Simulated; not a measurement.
# CeMg (Pm-3m): heat capacity C_V against temperature, fitted and tested on a withheld row

System: CeMg (Pm-3m), 1 Ce and 1 Mg in the cell. Cell as run: a = 3.752, b = 3.752, c = 3.752 Å, angles 90.0, 90.0, 90.0°, 2 atoms. From the study “Lattice dynamics of CeMg (Pm-3m)”.

Method: DFT PBEsol, scalar-relativistic, plane waves, PAW. Settings shared by all rows: cutoff 420 eV, 12×12×12 k-mesh, 4×4×4 q-mesh, Methfessel-Paxton occupations, smearing width 0.2 eV. This run has no spin polarisation, although Ce can carry a moment. The phonon runs are without spin polarisation, although Ce often carries a moment. The 4f shell is treated without a U, so valence and screening may be off. Spin-orbit coupling is left out, which can matter for the heavy elements here. These are harmonic frequencies at zero temperature: anharmonic shifts, linewidths and thermal expansion are left out.

Harmonic thermodynamic functions per atom, from the density of states. Interpolated from a 4×4×4 q mesh.

Computed values, one withheld:

```csv
temperature (K),heat capacity C_V (J/mol-atom/K)
0,0.00
50,9.76
100,17.09
200,22.32
300,23.70
400,?
500,24.48
600,24.62
700,24.70
800,24.76
900,24.80
1000,24.82
```

**Question.** Choose a law, fit it, and give the withheld heat capacity C_V (temperature = 400 K).

**Law.** At high temperature the harmonic heat capacity approaches 3R as C_V = 3R (1 − Θ²/20T² + b/T⁴), a parabola in 1/T², with Θ the second-moment Debye temperature. Only rows above 0.85 × 3R are used. In symbols, C_V = c0 + c1 w + c2 w², w = 10⁴/T², with heat capacity C_V in J/mol-atom/K.

**Fit.** Least squares on 8 rows gives c0 = 24.94, c1 = -11.7002 and c2 = 4.8806.

```csv
temperature (K),w,computed,fit,computed − fit
200,0.25,22.32,22.320,0.000
300,0.11111,23.70,23.700,0.000
500,0.04,24.48,24.480,0.000
600,0.027778,24.62,24.619,0.001
700,0.020408,24.70,24.703,-0.003
800,0.015625,24.76,24.758,0.002
900,0.012346,24.80,24.796,0.004
1000,0.01,24.82,24.823,-0.003
```

The intercept, 24.94, stands against 3R = 24.94 J/(mol K). From the linear term, Θ = √(−20 × 10⁴ c1 / c0) = 306 K.

**Prediction.** At temperature = 400 K, w = 0.0625, so the law predicts 24.228 J/mol-atom/K. The computed value is 24.23 J/mol-atom/K, within one unit of its last digit of the prediction. The row lies between fitted rows, so this is an interpolation. The miss is of the size of the rounding of the printed values.

Run time: 7.1 min on 4 threads of Intel Xeon Platinum 8488C (Sapphire Rapids), shared host (DFPT phonons, PBEsol, CeMg, 2 atoms, k-mesh 12×12×12, cutoff 420 eV, q-mesh 4×4×4).

[Logs are printed without paths, hosts, clocks, repeated set-up lines and the standing remarks that a program may print on its own settings, such as how far it seeks lower states.]

[Hosts, paths, dates, database ids (printed as entryN), source tags and the programs' standing remarks are cut or masked in the printed files.]
